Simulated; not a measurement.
## A convergence test on NbInO4 (P2/c): k mesh of the hybrid

Aim: see how gap, energy and time of NbInO4 (P2/c) follow the k mesh of the hybrid.

Main program and level: unnamed code; DFT, HSE06, plane waves, PAW.

### Step 1. Set-up

The structure is monoclinic, space group P2/c (No. 13). The conventional cell has a = 4.835 Å, b = 5.771 Å, c = 5.144 Å, α = 90.00°, β = 91.13°, γ = 90.00°. Nb has 6 O at 1.88 to 2.15 Å nearest. Nearest to In lie 6 O at 2.10 to 2.23 Å. Nearest to O lie 1 Nb at 1.88 Å and 2 In at 2.15 to 2.23 Å. Nearest to O lie 2 Nb at 1.98 to 2.15 Å and 1 In at 2.10 Å. Farther neighbours and most contacts between anions are not listed.

Coordinates:

```cif
data_structure
_symmetry_space_group_name_H-M 'P 1'
_symmetry_Int_Tables_number 1
_cell_length_a 4.8355
_cell_length_b 5.7709
_cell_length_c 5.1440
_cell_angle_alpha 90.000
_cell_angle_beta 91.130
_cell_angle_gamma 90.000
_cell_volume 143.52
loop_
_atom_site_label
_atom_site_type_symbol
_atom_site_fract_x
_atom_site_fract_y
_atom_site_fract_z
_atom_site_occupancy
Nb1 Nb 0.00000 0.17790 0.25000 1
Nb2 Nb 0.00000 0.82210 0.75000 1
In3 In 0.50000 0.68250 0.25000 1
In4 In 0.50000 0.31750 0.75000 1
O5 O 0.26000 0.61800 0.90100 1
O6 O 0.74000 0.61800 0.59900 1
O7 O 0.74000 0.38200 0.09900 1
O8 O 0.26000 0.38200 0.40100 1
O9 O 0.21700 0.89800 0.43800 1
O10 O 0.78300 0.89800 0.06200 1
O11 O 0.78300 0.10200 0.56200 1
O12 O 0.21700 0.10200 0.93800 1
```

The cell and positions come from the Crystallography Open Database and are kept as given unless a step says otherwise. The default PAW set here is soft_2. Its files were made with PBE.

### Step 2. k mesh of the hybrid: 2×2×2

Input file input.yaml:

```yaml
crystal:
  lattice:
    - [4.8355, 0.0, 0.0]
    - [0.0, 5.7709, 0.0]
    - [-0.1014445258, 0.0, 5.1429996119]
  atoms:
    - { symbol: Nb, position: [0.0, 0.1779, 0.25] }
    - { symbol: Nb, position: [0.0, 0.8221, 0.75] }
    - { symbol: In, position: [0.5, 0.6825, 0.25] }
    - { symbol: In, position: [0.5, 0.3175, 0.75] }
    - { symbol: O, position: [0.26, 0.618, 0.901] }
    - { symbol: O, position: [0.74, 0.618, 0.599] }
    - { symbol: O, position: [0.74, 0.382, 0.099] }
    - { symbol: O, position: [0.26, 0.382, 0.401] }
    - { symbol: O, position: [0.217, 0.898, 0.438] }
    - { symbol: O, position: [0.783, 0.898, 0.062] }
    - { symbol: O, position: [0.783, 0.102, 0.562] }
    - { symbol: O, position: [0.217, 0.102, 0.938] }
kpoints:
  mp_grid: { grid: [2, 2, 2] }
  band_path:
    path:
      - [0.0, 0.0, 0.0]
      - [0.0, 0.5, 0.0]
      - [0.0, 0.5, 0.5]
      - [0.0, 0.0, 0.5]
      - [-0.5, 0.0, 0.5]
      - [-0.5, 0.5, 0.5]
      - [-0.5, 0.5, 0.0]
      - [-0.5, 0.0, 0.0]
      - [0.3333333333, 0.0, -0.25]
      - [0.1666666667, 0.0, -0.5]
    npoints: 1
hamiltonian:
  xc: hse06
scf:
  occupations: { method: fixed }
  n_extra_bands: 8
output:
  eigenvalues: true
```

Command:

```
$ dft run input.yaml --threads 24 --pin off --max-ram 82944MiB --backend cuda --events-out ev --progress --plain --runs-dir out --devices 1 --max-vram 78GiB
```

Numbers of over 12 decimals in the logs are rounded to 6 here.

Log:

```text
scf.n_extra_bands = 8 over 50 filled bands (N_el = 100.0): the run solves 58 bands
exact exchange: scf.exx.singularity resolves to wigner_seitz, which cuts the screened interaction at the faces of the exchange supercell's Wigner-Seitz cell, so that each pair interacts once, at the shortest of its separations (the periodic images that this leaves out come, for a point-like exchange hole, to about 0.006 eV on a filled level). The cut falls within the interaction's reach, and what an exchange supercel [...]
GPUs: using 1 of 1 available (devices: 1).
Engine: dft, aarch64-unknown-linux-gnu
Pseudopotentials: kind: paw
Pseudopotential: Nb, paw, valence charge 13, recommended cutoff 420 eV (normal), Nb.paw
Pseudopotential: In, paw, valence charge 13, recommended cutoff 420 eV (normal), In.paw
Pseudopotential: O, paw, valence charge 6, recommended cutoff 420 eV (normal), O.paw
Functional definition: HSE06
  parameter a = 0.25
  parameter omega = 0.11/bohr
  exchange = pbe_x - a*pbe_x_sr(omega) + a*exact_x_sr(omega)
  correlation = pbe_c
davidson cushion auto → on  (no smearing: the cushion is to keep the highest requested band from converging to the state above it; pin scf.eigensolver.cushion to override)
[...]
Crystal: 12 atoms, lattice volume = 143.516 Å³
Basis set: ecut = 420 eV, 2809 PW (Γ)
Bands: 58, of which v1, the nominal top of the filled ones, is band 50 counted from 1 (49 counted from 0)
Symmetry: 4 space group operations
Space group: P2/c (ITA 13), of the structure as read, at distance tolerance 5.2e-5 Å
k-points: 8
Non-local potential: Nb, projectors of the file, l = 0: 3, l = 1: 2, l = 2: 2, l = 3: 1
Non-local potential: In, projectors of the file, l = 0: 2, l = 1: 2, l = 2: 2, l = 3: 2
Non-local potential: O, projectors of the file, l = 0: 2, l = 1: 2, l = 2: 1
PAW form: soft (Blöchl's): semilocal exchange-correlation on the pseudo side does not see the compensation charge
PAW frozen core: Nb, regenerated for the run's functional, and the local potential with it (the file was generated under x = pbe(κ = 0.804, μ = 0.219515), c = pbe(β = 0.066725))
PAW frozen core: In, regenerated for the run's functional, and the local potential with it (the file was generated under x = pbe(κ = 0.804, μ = 0.219515), c = pbe(β = 0.066725))
PAW frozen core: O, regenerated for the run's functional, and the local potential with it (the file was generated under x = pbe(κ = 0.804, μ = 0.219515), c = pbe(β = 0.066725))
PAW one-centre angular grid: Nb, 590 points (default); XC on 64 Gauss nodes
PAW one-centre angular grid: In, 590 points (default); XC on 64 Gauss nodes
PAW one-centre angular grid: O, 110 points (default); XC on 96 Gauss nodes
Initial density: superposition of atomic densities (neutral atoms: chi_scale 0, normalization atom), corrected by the library's trained network
Initial wavefunctions: pseudopotential atomic-orbital guess
[...]
Functional: x = pbe(κ = 0.804, μ = 0.219515), c = pbe(β = 0.066725), warm-up for x = pbe(κ = 0.804, μ = 0.219515) + 0.25 (exact − pbe) at short range (hse, ω = 0.207870 Å⁻¹), c = pbe(β = 0.066725); HSE06 as pw.x's `hse` composes it (authors' and Libxc's form: `xc: wpbeh`)
SCF iter   1: F=—  HF=-24846.547751 eV  |F-HF|=—  |Δ(HF+E_count)|=         —  Δρ=2.62e-3  dr2=3.72e-3  ethr=1.77e-3  ⟨swp⟩=5.2  Hψ=2170  notcnv=0
preconditioner: auto → none  [insulator: Δε(μ)=3.428 eV  Ē_g=14.993 eV  n_scr=38 (ndim 8)  ℏωp=30.4 eV  f_vac=0.027]
SCF iter   2: F=—  HF=-24846.556528 eV  |F-HF|=—  |Δ(HF+E_count)|=   8.78e-3  Δρ=1.91e-3  dr2=3.91e-3  ethr=3.72e-6  ⟨swp⟩=6.2  Hψ=1938  notcnv=0  defer=3
SCF iter   3: F=-24846.556475 eV  HF=-24846.556231 eV  |F-HF|=2.43e-4  |Δ(HF+E_count)|=   2.97e-4  Δρ=8.77e-4  dr2=4.92e-4  ethr=3.72e-6  ⟨swp⟩=3.4  Hψ=1168  notcnv=0
SCF 1 stopped early in 3 iterations: F = -24846.556475 eV  dr2 = 4.92e-4
  greatest PAW one-centre occupation: 0.999 electrons in one spin orbital (limit 2), on the Nb atom at site 1 (counted from 0), in its partial waves of l = 0
[...]
Exchange kernel: α = 0.2500, screened, ω = 0.2079 Å⁻¹, Wigner–Seitz truncation, v(0) = 923.8572 eV·Å³, q-mesh 2×2×2, nearest image of the exchange supercell L = 9.67 Å, pair-density grid 25×32×30, without the augmentation charges, whose exchange is taken in its separable form by FFT convolution over the k-point mesh (sized by the pseudopotential files, 36×40×36 at the most), smooth part of the exact exchange by density-matrix convolution in up to 1.50 GiB of GPU memory as planned if the GPU has room (build and FFT work areas not counted)
Frozen-core exchange: fock
SCF iter   1: F=—  HF=-24857.375515 eV  |F-HF|=—  |Δ(HF+E_count)|=         —  Δρ=1.70e-2  dr2=7.23e-1  ethr=4.92e-6  ⟨swp⟩=7.0  Hψ=2341  notcnv=0
preconditioner: auto → none  [insulator: Δε(μ)=5.330 eV  Ē_g=14.651 eV  n_scr=38 (ndim 8)  ℏωp=28.4 eV  f_vac=0.027]
SCF iter   2: F=—  HF=-24857.290934 eV  |F-HF|=—  |Δ(HF+E_count)|=   8.46e-2  Δρ=1.59e-2  dr2=4.96e-1  ethr=4.92e-6  ⟨swp⟩=6.6  Hψ=2217  notcnv=0
[...]
SCF iter   7: F=-24857.242049 eV  HF=-24857.242056 eV  |F-HF|=6.75e-6  |Δ(HF+E_count)|=   5.71e-5  Δρ=1.16e-4  dr2=1.90e-5  ethr=2.54e-7  ⟨swp⟩=2.6  Hψ=1033  notcnv=0
SCF 2 stopped early in 7 iterations: F = -24857.242049 eV  dr2 = 1.90e-5
  greatest PAW one-centre occupation: 1.000 electrons in one spin orbital (limit 2), on the Nb atom at site 1 (counted from 0), in its partial waves of l = 0
hybrid outer 1: dexx = +6.425e-2 eV, tail = 1.46e-4 eV
[...]
Exchange kernel: α = 0.2500, screened, ω = 0.2079 Å⁻¹, Wigner–Seitz truncation, v(0) = 923.8572 eV·Å³, q-mesh 2×2×2, nearest image of the exchange supercell L = 9.67 Å, pair-density grid 25×32×30, without the augmentation charges, whose exchange is taken in its separable form by FFT convolution over the k-point mesh (sized by the pseudopotential files, 36×40×36 at the most), smooth part of the exact exchange by density-matrix convolution in up to 1.50 GiB of GPU memory as planned if the GPU has room (build and FFT work areas not counted)
Frozen-core exchange: fock
SCF iter   1: F=—  HF=-24857.240623 eV  |F-HF|=—  |Δ(HF+E_count)|=         —  Δρ=1.52e-4  dr2=3.15e-5  ethr=7.29e-7  ⟨swp⟩=4.8  Hψ=1076  notcnv=0
[...]
iter 2 solved again at ethr=2.86e-9 eV; its pass at ethr=2.96e-8 eV (dr2=2.86e-6 eV) is discarded
SCF iter   2: F=—  HF=-24857.240618 eV  |F-HF|=—  |Δ(HF+E_count)|=   4.67e-6  Δρ=5.18e-5  dr2=3.16e-6  ethr=2.86e-9  ⟨swp⟩=2.4  Hψ=2394  notcnv=0
SCF iter   3: F=—  HF=-24857.240619 eV  |F-HF|=—  |Δ(HF+E_count)|=   1.27e-6  Δρ=2.30e-5  dr2=5.97e-7  ethr=2.83e-9  ⟨swp⟩=5.1  Hψ=1105  notcnv=0  defer=15
SCF iter   4: F=-24857.240619 eV  HF=-24857.240619 eV  |F-HF|=3.54e-9  |Δ(HF+E_count)|=   9.02e-8  Δρ=8.09e-6  dr2=4.52e-8  ethr=5.08e-10  ⟨swp⟩=3.5  Hψ=1179  notcnv=0  defer=2
SCF 3 converged in 4 iterations: F = -24857.240619 eV  dr2 = 4.52e-8
hybrid outer 2: dexx = +2.008e-6 eV, tail = 1.23e-7 eV, Δε = 4.20e-3 eV (about 1.56e-4 eV left of the loop's levels)
[...]
NSCF: frozen V_eff on 10 k-points
hybrid SCF converged: 2 outer / 11 inner (+3 warm-up), last move |dexx| = 2.01e-6 eV, tail = 1.23e-7 eV
Stability not checked: this state was not tested for a lower state beside it, because the functional holds exact exchange (a hybrid, or Hartree-Fock), whose exchange loop this test does not read (fock_operator; see scf.lower_state_search)
Free energy (F): -24857.240619 eV
Frozen-core exchange: fock
Harris-Foulkes:  -24857.240619 eV  (|F-HF|=3.54e-9)
Internal energy: -24857.240619 eV  (E = F + TS)
E sigma→0 (E₀):  -24857.240619 eV
Fermi energy:    7.836162 eV
--- Per-component energies (eV) ---
  E_band       = -500.914523
  E_kinetic    = 2690.632270
  E_local      = -6451.527163  (includes V_loc(G=0)·N_el)
  E_nonlocal   = 1343.472328
  E_hartree    = 2308.938529
  E_xc         = -1093.918850
  E_vxc        = -1093.350642  (∫ρ·V_xc dr)
  E_exx        = -293.666355  (= α·E_x^exact, valence–valence)
  E_paw        = -15727.234760  (= ΣΔE_a)
  E_vpaw       = -1020.705731  (= ΣTr[D̂ρ^β])
  E_aug_tail   = 0.019505  (compensation charges beyond the density's cutoff)
  E_ewald      = -7633.930159
  E_core_change = -0.025965  (= ΣΔE_core)
  E_smearing   = -0.000000  (= −TS)
  E_closure    = 0.000000  (closes the sum)
  Σ components = -24857.240619   (vs F -24857.240619, Δ=0.00e0)
--- Band table (eV; the first three rows and the last of 8) ---
  k-point 0: bands = [... 46 lower, 7.3213, 7.4221, 7.6889, 7.7160, 12.9901, 13.5017, 13.6024, 13.6310, ... 4 higher]
  k-point 1: bands = [... 46 lower, 7.4341, 7.4341, 7.6659, 7.6659, 12.8724, 12.8724, 13.5711, 13.5711, ... 4 higher]
  k-point 2: bands = [... 46 lower, 7.3128, 7.3376, 7.5010, 7.8362, 12.8378, 13.6335, 13.7913, 13.9334, ... 4 higher]
  k-point 7: bands = [... 46 lower, 7.0010, 7.0010, 7.5337, 7.5337, 13.5130, 13.5130, 13.5579, 13.5579, ... 4 higher]
```

Elapsed: 4.8 s, on 1 × NVIDIA GB200 (shared by 2 runs) with 24 threads of Arm Neoverse V2, shared host; peak memory 1.5 GiB.

This step gave:

```
gap                     : 4.836 eV
valence top at          : k = (0.333, 0.000, -0.250)
conduction bottom at    : k = (0.167, 0.000, -0.500)
least direct gap        : 5.002 eV
exact-exchange fraction : 0.25
```

The gap is indirect, with the least direct gap 0.17 eV higher.

### Step 3. k mesh of the hybrid: 4×2×2

Changes to input.yaml since step 2:

```diff
@@ -19,3 +19,3 @@
 kpoints:
-  mp_grid: { grid: [2, 2, 2] }
+  mp_grid: { grid: [4, 2, 2] }
   band_path:
```

Log:

```text
[...]
GPUs: using 1 of 1 available (devices: 1).
[...]
Crystal: 12 atoms, lattice volume = 143.516 Å³
Basis set: ecut = 420 eV, 2809 PW (Γ)
Bands: 58, of which v1, the nominal top of the filled ones, is band 50 counted from 1 (49 counted from 0)
[... 1 set-up line as in the run before ...]
[...]
k-points: 12 of 16
[...]
Fermi energy:    7.838633 eV
[...]
--- Band table (eV; the first three rows and the last of 12) ---
  k-point 0: bands = [... 46 lower, 7.3211, 7.4226, 7.6906, 7.7158, 12.9897, 13.4994, 13.6029, 13.6302, ... 4 higher]
  k-point 1: bands = [... 46 lower, 7.4329, 7.4329, 7.6670, 7.6670, 12.8719, 12.8719, 13.5710, 13.5710, ... 4 higher]
  k-point 2: bands = [... 46 lower, 7.3118, 7.3350, 7.5024, 7.8386, 12.8373, 13.6283, 13.7894, 13.9342, ... 4 higher]
  k-point 11: bands = [... 46 lower, 6.9995, 6.9995, 7.5333, 7.5333, 13.5113, 13.5113, 13.5574, 13.5574, ... 4 higher]
[key lines of the parts left out:]
Free energy (F): -24857.249434 eV
```

Run time: 6 s. Hardware: 1 × NVIDIA GB200 (shared by 2 runs) with 24 threads; peak memory 1.6 GiB.

Numbers from this step:

```
gap                  : 4.840 eV
valence top at       : k = (0.333, 0.000, -0.250)
conduction bottom at : k = (0.167, 0.000, -0.500)
least direct gap     : 4.999 eV
```

The gap is 4.840 eV, +0.004 eV from the run before at this level.

### Step 4. The series

Differences are against the last row; a negative gap means that bands overlap, and a run with a band path holds that path's time. Times are wall times on 1 × NVIDIA GB200 (shared by 2 runs) with 24 threads of Arm Neoverse V2, shared host, good to a factor of about two.

```csv
k mesh of the hybrid,gap (eV),direct gap (eV),gap error (eV),energy error (meV/atom),irreducible k,time
2×2×2,4.836,5.002,−0.004,+0.7,8,4.8 s
4×2×2,4.840,4.999,+0.000,+0.0,12,6 s
```

### Step 5. Outcome

```
2×2×2 : 4.836 eV
4×2×2 : 4.840 eV
```

What this shows: The gap holds to 0.02 eV from 2×2×2 on, the cheapest setting tried. At 2×2×2 the gap is off by −0.004 eV and the energy by +1 meV/atom. The gap is read over the mesh and added points near the edges, so meshes differ mainly through the density and, for a hybrid, the exchange operator.

[Paths, hosts, dates, memory and timing lines, banners, echoed tables and standing remarks are left out of the program output.]

[Logs are printed without paths, hosts, clocks, repeated set-up lines and the standing remarks that a program may print on its own settings, such as how far it seeks lower states.]

[Runs of the session that timed out or met a known fault of the program may be left out.]

[Cells called generated may have been cut or substituted from an entry of the Crystallography Open Database or the Materials Project.]

[Hosts, paths, dates, database ids (printed as entryN), source tags and the programs' standing remarks are cut or masked in the printed files.]
